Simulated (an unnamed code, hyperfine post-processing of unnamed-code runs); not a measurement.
# LiCoPO4: working out a paramagnetic 7Li shift

A spin-polarised calculation (DFT, PBEsol+U, plane-wave PAW, default files (PAW set soft_2), collinear spin, scalar-relativistic; the unnamed code) with all Co moments parallel (S = 1.5 each) puts a spin density ρ↑ − ρ↓ of 0.004587 e/Å³, counted along the moments, at one Li nucleus (4 Co through links of 106 to 114° (4)). Take g = 2, spin-only moments and Θ = 0 K (a pure Curie law); γ/2π of 7Li is 16.5483 MHz/T.

**Task.** Find the contact field, the hyperfine constant and the contact shift at 320 K and 250 K, supposing that the crystal is a paramagnet with these local moments at both.

1. A spin density ρ_s carries a moment density μB ρ_s, and the contact field is B_c = (2μ₀/3) μB ρ_s. For 1 e/Å³ that is 7.769 T, so B_c = 0.03564 T.

2. With H = A S·I summed over the ions, A = γB_c/(2πS) = 16.5483 × 0.03564 / 1.5 = 0.393 MHz.

3. In a field B0 the paramagnet reaches only a fraction of saturation, M/M_sat = g μB (S + 1) B0 / [3 k_B (T − Θ)]. At 320 K this is 3.4985e-03 per tesla, or 0.822 % at 2.35 T.

4. The shift is that fraction of B_c over B0, so B0 drops out: δ = 0.03564 × 3.4985e-03 × 10⁶ = 125 ppm at 320 K.

5. At 250 K it scales by (320 − Θ)/(250 − Θ) = 1.280, to 160 ppm.

6. The sign says that the spin at the nucleus is parallel to the Co moments, as where half-filled orbitals delocalise onto the site. Over this level and the 2 others of the session's ladder with the same moment and an open gap (any hybrids aside), the field runs from 0.0249 to 0.0356 T. Orbital and pseudocontact parts are not included.

Run time: 34 s on 4 threads of AMD EPYC 9R45 (Zen 5), shared host (unnamed code, SCF and fields at the nuclei, PBEsol+U, spin-polarised, LiCoPO4, 28 atoms, k-mesh 4×3×3, cutoff 420 eV).

[Hosts, paths, dates, database ids (printed as entryN), source tags and the programs' standing remarks are cut or masked in the printed files.]
